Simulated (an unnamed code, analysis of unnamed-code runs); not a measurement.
# A defect in a sheet: Bi_S in monolayer ZrS3

Question: what does Bi_S cost in monolayer ZrS3, which spin state does it take, and where do its states lie against the vacuum level? Model: a cell of 72 host atoms with 1 S taken out and 1 Bi put in, with vacuum above and below.

Method: plane-wave PAW DFT, PBE, LDA and PBEsol; supercells relaxed in a periodic cell with vacuum, the primitive cell and the final single points with the Coulomb interaction cut along the normal, in the unnamed code.

This is a report of a sequence of runs, with most program output left out.

### 1. The structure

The cell holds 72 atoms: 18 Zr, 53 S and 1 Bi. Cell: a = 15.579 Å, b = 10.954 Å, c = 39.000 Å, α = 90.0°, β = 90.0°, γ = 90.0°. It derives from ZrS3 (ZrS3 monolayer (from P2_1/m)), repeated 3×3×1. Vacuum lies along c. Nearest the centre at fractional (0.600, 0.500, 0.424): Bi39 at 0.00 Å, S60 at 2.08 Å, Zr65 at 2.62 Å, Zr57 at 2.62 Å, S36 at 3.11 Å, S46 at 3.44 Å, S38 at 3.44 Å, S37 at 3.60 Å.

Structure file:

```xyz
72
Lattice="15.5793 0.0000 0.0000 0.0000 10.9538 0.0000 0.0000 0.0000 39.0000" Properties=species:S:1:pos:R:3
Zr   -0.0003    0.0000   18.1166
Zr    2.5962    1.8256   20.8834
S     1.5548    0.0000   22.4554
S     1.0410    1.8256   16.5446
S     5.1928    1.8256   19.9874
S     2.5961    0.0000   19.0126
S     4.1504    1.8256   16.5455
S     3.6385    0.0000   22.4545
Zr   -0.0003    3.6513   18.1166
Zr    2.5962    5.4769   20.8834
S     1.5548    3.6513   22.4554
S     1.0410    5.4769   16.5446
S     5.1928    5.4769   19.9874
S     2.5961    3.6513   19.0126
S     4.1504    5.4769   16.5455
S     3.6385    3.6513   22.4545
Zr   -0.0003    7.3025   18.1166
Zr    2.5962    9.1282   20.8834
S     1.5548    7.3025   22.4554
S     1.0410    9.1282   16.5446
S     5.1928    9.1282   19.9874
S     2.5961    7.3025   19.0126
S     4.1504    9.1282   16.5455
S     3.6385    7.3025   22.4545
Zr    5.1928    0.0000   18.1166
Zr    7.7893    1.8256   20.8834
S     6.7479    0.0000   22.4554
S     6.2341    1.8256   16.5446
S    10.3859    1.8256   19.9874
S     7.7892    0.0000   19.0126
S     9.3435    1.8256   16.5455
S     8.8316    0.0000   22.4545
Zr    5.1928    3.6513   18.1166
Zr    7.7893    5.4769   20.8834
S     6.7479    3.6513   22.4554
S     6.2341    5.4769   16.5446
S    10.3859    5.4769   19.9874
S     7.7892    3.6513   19.0126
Bi    9.3435    5.4769   16.5455
S     8.8316    3.6513   22.4545
Zr    5.1928    7.3025   18.1166
Zr    7.7893    9.1282   20.8834
S     6.7479    7.3025   22.4554
S     6.2341    9.1282   16.5446
S    10.3859    9.1282   19.9874
S     7.7892    7.3025   19.0126
S     9.3435    9.1282   16.5455
S     8.8316    7.3025   22.4545
Zr   10.3859    0.0000   18.1166
Zr   12.9824    1.8256   20.8834
S    11.9410    0.0000   22.4554
S    11.4273    1.8256   16.5446
S    15.5790    1.8256   19.9874
S    12.9823    0.0000   19.0126
S    14.5366    1.8256   16.5455
S    14.0247    0.0000   22.4545
Zr   10.3859    3.6513   18.1166
Zr   12.9824    5.4769   20.8834
S    11.9410    3.6513   22.4554
S    11.4273    5.4769   16.5446
S    15.5790    5.4769   19.9874
S    12.9823    3.6513   19.0126
S    14.5366    5.4769   16.5455
S    14.0247    3.6513   22.4545
Zr   10.3859    7.3025   18.1166
Zr   12.9824    9.1282   20.8834
S    11.9410    7.3025   22.4554
S    11.4273    9.1282   16.5446
S    15.5790    9.1282   19.9874
S    12.9823    7.3025   19.0126
S    14.5366    9.1282   16.5455
S    14.0247    7.3025   22.4545
```

The cell's shortest repeat is 11.0 Å.

### 2. The perfect sheet

One layer is cut from the bulk crystal and relaxed, atoms and in-plane cell, with the Coulomb interaction cut along the normal so that the layer doesn't feel its images.

The input, cell/input.yaml:

```yaml
crystal:
  lattice:
    - [5.178484, 0.0, 0.0]
    - [0.0, 3.651625, 0.0]
    - [0.0, 0.0, 29.912011]
  atoms:
    - { symbol: Zr, position: [0.0, 0.0, 0.453717] }
    - { symbol: Zr, position: [0.4998611, 0.5, 0.546283] }
    - { symbol: S, position: [0.3013018, 0.0, 0.5988234] }
    - { symbol: S, position: [0.1985593, 0.5, 0.4011766] }
    - { symbol: S, position: [0.9999533, 0.5, 0.516098] }
    - { symbol: S, position: [0.4999078, 0.0, 0.483902] }
    - { symbol: S, position: [0.8008459, 0.5, 0.4012626] }
    - { symbol: S, position: [0.6990152, 0.0, 0.5987374] }
  periodic: [true, true, false]
basis:
  ecutwfc: 420
  xc_grid: 2
hamiltonian:
  xc: pbe
kpoints:
  mp_grid: { grid: [7, 9, 1] }
scf:
  occupations: { method: fermi_dirac, width: 0.02 }
  max_iter: 100
relax:
  f_tol: 0.005
  max_steps: 60
  cell: {}
output:
  forces: true
checkpoint:
  write: "../cell.run"
  compress: false
  write_wavefunctions: false
  write_every: 100000
```

Run with:

```bash
$ dft run input.yaml --threads 4 --pin off --max-ram 10362MiB --backend cpu --events-out ev --progress --plain --runs-dir out
```

It took 48 s on 4 threads of Arm Neoverse V1, shared host; peak memory 1.3 GiB.

The in-plane vectors went from 5.178 and 3.652 Å, as in the bulk, to 5.193 and 3.651 Å; the layer is 5.91 Å thick between its outer atoms.

### 3. Does the sheet stay flat and symmetric?

The defect-free supercell is relaxed from atoms displaced by 0.08 Å at random. A buckling or a charge-density wave of the sheet itself would otherwise be counted to the defect.

The input, pristine.relax/input.yaml:

```yaml
crystal:
  lattice:
    - [15.5793189543, 0.0, 0.0]
    - [0.0, 10.9537917003, 0.0]
    - [0.0, 0.0, 18.0]
  atoms:
    - { symbol: Zr, position: [-2.24226e-05, 0.0, 0.4231423101] }
    - { symbol: Zr, position: [0.1666427893, 0.1666666667, 0.5768576899] }
    - { symbol: S, position: [0.0997985826, 0.0, 0.6641872322] }
    - { symbol: S, position: [0.0668217841, 0.1666666667, 0.3358127678] }
[... 62 atom lines left out ...]
    - { symbol: S, position: [0.7664652493, 0.6666666667, 0.6641872322] }
    - { symbol: S, position: [0.7334884507, 0.8333333333, 0.3358127678] }
    - { symbol: S, position: [0.9999816016, 0.8333333333, 0.5270783595] }
    - { symbol: S, position: [0.8333054317, 0.6666666667, 0.4729216405] }
    - { symbol: S, position: [0.9330728036, 0.8333333333, 0.3358638556] }
    - { symbol: S, position: [0.9002142297, 0.6666666667, 0.6641361444] }
basis:
  ecutwfc: 420
  xc_grid: 2
hamiltonian:
  xc: pbe
kpoints:
  mp_grid: { grid: [1, 1, 1] }
scf:
  occupations: { method: fermi_dirac, width: 0.01 }
  max_iter: 100
output:
  forces: true
relax:
  f_tol: 0.015
  max_steps: 100
  random_displacement: { amplitude: 0.08, seed: 3110 }
```

Run time: 1.8 min. Hardware: 4 threads; peak memory 3.1 GiB.

At the zone centre alone the symmetric supercell lies within 10 meV an atom of the primitive cell's dense mesh.

It ends 0.011 eV below the symmetric cell, so the symmetric sheet is kept as the host.

### 4. Band edges against the vacuum level

With the interaction cut along the normal, the potential far from the sheet is the zero of energy, so band edges and defect states of different cells share one scale, as long as a cell has no dipole along the normal.

The input, host/input.yaml:

```yaml
crystal:
  lattice:
    - [5.1931063181, 0.0, 0.0]
    - [0.0, 3.6512639001, 0.0]
    - [0.0, 0.0, 39.0]
  atoms:
    - { symbol: Zr, position: [-6.72678e-05, 0.0, 0.46452722] }
    - { symbol: Zr, position: [0.4999283678, 0.5, 0.53547278] }
    - { symbol: S, position: [0.2993957478, 0.0, 0.5757787226] }
    - { symbol: S, position: [0.2004653522, 0.5, 0.4242212774] }
    - { symbol: S, position: [0.9999448049, 0.5, 0.5124977044] }
    - { symbol: S, position: [0.4999162951, 0.0, 0.4875022956] }
    - { symbol: S, position: [0.7992184108, 0.5, 0.4242448564] }
    - { symbol: S, position: [0.7006426892, 0.0, 0.5757551436] }
  periodic: [true, true, false]
basis:
  ecutwfc: 420
  xc_grid: 2
hamiltonian:
  xc: pbe
kpoints:
  mp_grid: { grid: [3, 3, 1] }
  band_path: { path: [VBM, CBM], npoints: 1 }
scf:
  occupations: { method: fixed }
  max_iter: 100
output:
  forces: true
  eigenvalues: true
  write_potential: true
  volumetric_format: npy
```

The job ended after 20 s (4 threads; peak memory 1.1 GiB).

The band edges were searched for over the zone, on the density of this mesh. The valence top lies 6.02 eV and the conduction bottom 4.84 eV below the vacuum level: a gap of 1.18 eV.

### 5. Relaxing the neutral defect

Atoms start from random displacements, so no symmetry is imposed. The relaxation runs in a plain periodic cell, 20 Å high against 39 Å with the cut-off, with 14 Å between the perfect sheet and its image; that is cheaper, but a defect with a dipole feels the field of its images there. The electron count is odd, and the moment is held at 1 μB.

The input, q0_M1.relax/input.yaml:

```yaml
crystal:
  lattice:
    - [15.57931895, 0.0, 0.0]
    - [0.0, 10.9537917, 0.0]
    - [0.0, 0.0, 20.0]
  atoms:
    - { symbol: Zr, position: [-2.242e-05, 0.0, 0.43082808] }
    - { symbol: Zr, position: [0.16664279, 0.16666667, 0.56917192] }
    - { symbol: S, position: [0.09979858, 0.0, 0.64776851] }
    - { symbol: S, position: [0.06682178, 0.16666667, 0.35223149] }
    - { symbol: S, position: [0.33331493, 0.16666667, 0.52437052] }
    - { symbol: S, position: [0.16663877, 0.0, 0.47562948] }
    - { symbol: S, position: [0.26640614, 0.16666667, 0.35227747] }
    - { symbol: S, position: [0.23354756, 0.0, 0.64772253] }
[... 60 atom lines left out ...]
    - { symbol: S, position: [0.9999816, 0.83333333, 0.52437052] }
    - { symbol: S, position: [0.83330543, 0.66666667, 0.47562948] }
    - { symbol: S, position: [0.9330728, 0.83333333, 0.35227747] }
    - { symbol: S, position: [0.90021423, 0.66666667, 0.64772253] }
basis:
  ecutwfc: 420
  xc_grid: 2
hamiltonian:
  xc: pbe
kpoints:
  mp_grid: { grid: [1, 1, 1] }
magnetization:
  spin_polarized: true
  initial_magnetization: 1
  spin_locking: { lock_magnetization: hard }
scf:
  occupations: { method: fixed }
  max_iter: 100
output:
  forces: true
relax:
  f_tol: 0.02
  max_steps: 80
  random_displacement: { amplitude: 0.08, seed: 3060 }
```

Run time: 8.7 min. Hardware: 4 threads; peak memory 5.5 GiB; 34 min of CPU time.

In the next tables energies count from the displaced start, and moves from the positions in the input.

Step by step:

```tsv
step	energy less that of the first step (eV)	largest force component (eV/Å)
1	0.0000	10.0537
2	-3.2005	2.3335
3	-4.4960	1.1218
4	-4.8930	0.5471
5	-5.0024	0.4576
6	-5.0459	0.1463
7	-5.0498	0.1437
8	-5.0559	0.0647
9	-5.0573	0.0142
10	-5.0573	0.0142
```

The atoms that moved most (Å, from the sites as typed, ahead of the random displacement, the mean shift of all atoms taken out):

```tsv
atom	dx	dy	dz	length
Bi39	-0.229	0.001	-0.806	0.838
S60	0.091	0.002	0.141	0.168
S36	0.048	-0.001	0.049	0.069
S47	0.020	-0.046	-0.045	0.067
S12	0.047	-0.001	0.048	0.067
S31	0.018	0.043	-0.043	0.063
S68	0.017	0.011	0.048	0.052
S52	0.016	-0.007	0.048	0.051
```

The atoms nearest to the centre after the run:

```tsv
atom	distance (Å)
Bi39	0.829
S60	2.185
Zr57	2.654
Zr65	2.657
S36	3.056
S38	3.434
S46	3.435
S47	3.605
S31	3.608
S37	3.610
```

With the common shift of the atoms taken out, the largest displacement is 0.84 Å, and the sheet with its defect is 0.83 Å thicker than the perfect one.

### 6. Energies and states on the vacuum scale

Single points with the cut-off give energies without the images along the normal, and levels against the vacuum; the images in the plane remain.

The cell differs from the one that the last finished run ended in (c 20.000 → 39.000 Å).

The input, q0_M1.point.pbe/input.yaml:

```yaml
crystal:
  lattice:
    - [15.57931895, 0.0, 0.0]
    - [0.0, 10.9537917, 0.0]
    - [0.0, 0.0, 39.0]
  atoms:
    - { symbol: Zr, position: [0.00023011, 4.424e-05, 0.46502164] }
    - { symbol: Zr, position: [0.16695628, 0.1667302, 0.53591051] }
[... 33 atom lines left out ...]
    - { symbol: S, position: [0.40362254, 0.49997427, 0.42568703] }
[... 1 atom line left out ...]
    - { symbol: S, position: [0.50091624, 0.33501276, 0.48785827] }
    - { symbol: Bi, position: [0.58540434, 0.50008621, 0.40378704] }
[... 17 atom lines left out ...]
    - { symbol: Zr, position: [0.66667154, 0.33291982, 0.46565975] }
[... 2 atom lines left out ...]
    - { symbol: S, position: [0.73967214, 0.50018822, 0.42805219] }
[... 4 atom lines left out ...]
    - { symbol: Zr, position: [0.66676013, 0.66727129, 0.46569335] }
[... 6 atom lines left out ...]
    - { symbol: S, position: [0.90070236, 0.6664953, 0.57634253] }
  periodic: [true, true, false]
basis:
  ecutwfc: 420
  xc_grid: 2
hamiltonian:
  xc: pbe
kpoints:
  mp_grid: { grid: [1, 1, 1] }
magnetization:
  spin_polarized: true
  initial_magnetization: 1
  spin_locking: { lock_magnetization: hard }
scf:
  occupations: { method: fixed }
  max_iter: 100
output:
  forces: true
  eigenvalues: true
  eigenstates: { localisation: true }
  populations: true
  band_densities: [{ bands: [v1, v1] }, { bands: [c1, c1] }]
  dos: { e_range: [-4, 4], de: 0.05, method: smearing }
  write_density: true
  write_potential: true
  volumetric_format: npy
checkpoint:
  write: "../q0_M1.point.pbe.run"
  compress: false
  write_wavefunctions: false
  write_every: 100000
```

Run time: 6 min. Hardware: 4 threads; peak memory 7.8 GiB.

With the cut-off the largest force on the relaxed structure is 0.018 eV/Å, so the structure stays at rest.

States next to the filling edge at the first k-point, on the run's own zero (eigenstates.tsv). The participation number counts the atoms that a state is spread over, of 72; bands count from 0.

```tsv
spin	band	energy (eV)	occupation	participation	largest share on	share
down	268	-6.266	1.00	33.8	S63	0.06
down	269	-6.128	1.00	35.9	S13	0.05
down	270	-6.050	1.00	36.5	S62	0.06
down	271	-6.036	1.00	25.4	S14	0.08
down	272	-5.984	1.00	37.4	S61	0.04
down	273	-5.432	1.00	4.6	Bi39	0.44
down	274	-4.848	0.00	4.5	Bi39	0.43
down	275	-4.774	0.00	42.2	Zr65	0.04
down	276	-4.483	0.00	23.2	Zr65	0.10
down	277	-4.445	0.00	29.4	Zr26	0.08
down	278	-4.341	0.00	25.4	Zr50	0.07
up	269	-6.137	1.00	37.1	S13	0.05
up	270	-6.058	1.00	35.8	S62	0.06
up	271	-6.037	1.00	25.8	S14	0.08
up	272	-5.985	1.00	37.4	S61	0.04
up	273	-5.586	1.00	4.7	Bi39	0.43
up	274	-5.331	1.00	4.8	Bi39	0.42
up	275	-4.780	0.00	41.3	Zr57	0.05
up	276	-4.497	0.00	21.0	Zr57	0.11
up	277	-4.446	0.00	29.2	Zr26	0.08
up	278	-4.350	0.00	25.9	Zr50	0.07
up	279	-4.290	0.00	18.0	Zr25	0.12
```

Under PBE at the zone centre alone, the highest filled state is spin up, spread over 5 of 72 atoms, and the lowest empty one, 0.48 eV above it, is spin down, spread over 4 of 72 atoms.

Valence electrons by atom (Löwdin), nearest atoms first, with the excess over far atoms of the same element, which can also hold differences between inequivalent host sites (the log counts sites from 0):

```tsv
atom	distance from the centre (Å)	electrons	excess
Bi39	0.83	14.812	-
S60	2.19	6.265	0.103
Zr57	2.65	11.289	0.015
Zr65	2.66	11.289	0.015
S36	3.06	6.118	-0.044
S38	3.43	6.365	0.203
S46	3.44	6.365	0.203
S47	3.61	6.085	-0.077
```

The largest moments in the atoms' spheres: Bi39 0.16, Zr65 0.05, Zr57 0.05, Zr49 0.04, S47 0.03, S31 0.03 μB.

Spin density in the ca plane at fractional y = 0.500, through the centre, with atoms of Zr and S and Bi within 0.45 Å of it.

Ten even steps from '0' (-0.60 × 1e-2 e/Å³) to '9' (1.27 × 1e-2 e/Å³), each cell a mean:
```
33333333333333333333222233333333333333333333
33333333333333333333223333333333333333333333
33333333333333333333332223333333333333333333
33333333333333333333322223333333333333333333
33333333333333333333332212233333333333333333
33333333333333333332223101223333333333333333
33333333333333333332100212233333333333333333
33333333333333333333210112333323322333333333
33333333333333332233443222223323333333333333
33333333333333322237984322223333333333333333
33333333333333322235763222223333333333333333
33333333333333332223322222233332223322333333
33333333333333333333321122333332233322333333
33333333333333333333222123333333333333333333
33333333333333333332212223333333333333333333
33333333333333333333323333333333333333333333
33333333333333333333222223333333333333333333
33333333333333333333222223333333333333333333
33333333333333333333321122333333333333333333
33333333333333333333322222333333333333333333
33333333333333333333332223333333333333333333
33333333333333333333333223333333333333333333
33333333333333333333222333333333333333333333
33333333333333333333333333333333333333333333
```
Columns run along c (16.0 Å, from fractional 0.22 to 0.63 of the cell), rows up along a (15.6 Å). Atoms in or near the plane, at fractional coordinates: Zr at (0.54, 0.17), S at (0.43, 0.07), S at (0.51, 0.33), S at (0.43, 0.26), Zr at (0.54, 0.50), S at (0.43, 0.40), S at (0.51, 0.67), Bi at (0.40, 0.59), Zr at (0.54, 0.83), S at (0.43, 0.74), S at (0.51, 0.00), S at (0.42, 0.93).

Electrostatic potential energy in the ca plane at fractional y = 0.500, through the centre, with atoms of Zr and S and Bi within 0.45 Å of it. With pseudopotentials it is smooth inside the atoms' cores, unlike the true potential.

Values in eV, 13 rows by 16 columns, each cell a mean:
```
  0   0   0   0   0   0   0 -20 -34  -6  -5 -24 -13  -2  -1   0
  0   0   0   0   0   0   0  -9 -19  -2  -1 -11 -33 -17  -2   0
  0   0   0   0   0   0   0  -5 -16  -3  -1 -14 -38 -20  -3   0
  0   0   0   0   0   0  -1 -16 -37  -9  -3 -18 -10  -3  -1   0
  0   0   0   0   0  -1 -10 -25 -11  -4  -7 -35 -19  -1   0   0
  0   0   0   0   0  -2 -22 -45 -18  -2  -2  -8 -19  -9  -2   0
  0   0   0   0   0  -1  -4 -10  -6  -1  -2 -17 -45 -26  -3   0
  0   0   0   0   0   0  -1 -20 -37  -6  -2  -9 -13  -6  -1   0
  0   0   0   0   0   0   0 -10 -23  -5  -7 -38 -21  -1   0   0
  0   0   0   0   0   0   0 -22 -39  -6  -3 -13 -10  -4  -1   0
  0   0   0   0   0   0   0  -3  -9  -2  -2 -16 -43 -24  -3   0
  0   0   0   0   0   0   0 -13 -27  -4  -1  -9 -26 -12  -2   0
  0   0   0   0   0   0   0 -14 -29  -6  -6 -29 -15  -1  -1   0
```
Columns run along c (16.0 Å, from fractional 0.22 to 0.63 of the cell; values clipped at the 3rd and 97th percentile), rows up along a (15.6 Å). Atoms in or near the plane, at fractional coordinates: Zr at (0.54, 0.17), S at (0.43, 0.07), S at (0.51, 0.33), S at (0.43, 0.26), Zr at (0.54, 0.50), S at (0.43, 0.40), S at (0.51, 0.67), Bi at (0.40, 0.59), Zr at (0.54, 0.83), S at (0.43, 0.74), S at (0.51, 0.00), S at (0.42, 0.93).

(Part 1 of 2 ends here.)

[Logs are printed without paths, hosts, clocks, repeated set-up lines and the standing remarks that a program may print on its own settings, such as how far it seeks lower states.]

[Hosts, paths, dates, database ids (printed as entryN), source tags and the programs' standing remarks are cut or masked in the printed files.]

[Maps of the electrostatic potential energy from the unnamed code leave out the sawtooth potential of an applied field or a dipole correction, so their vacuum need not be flat.]
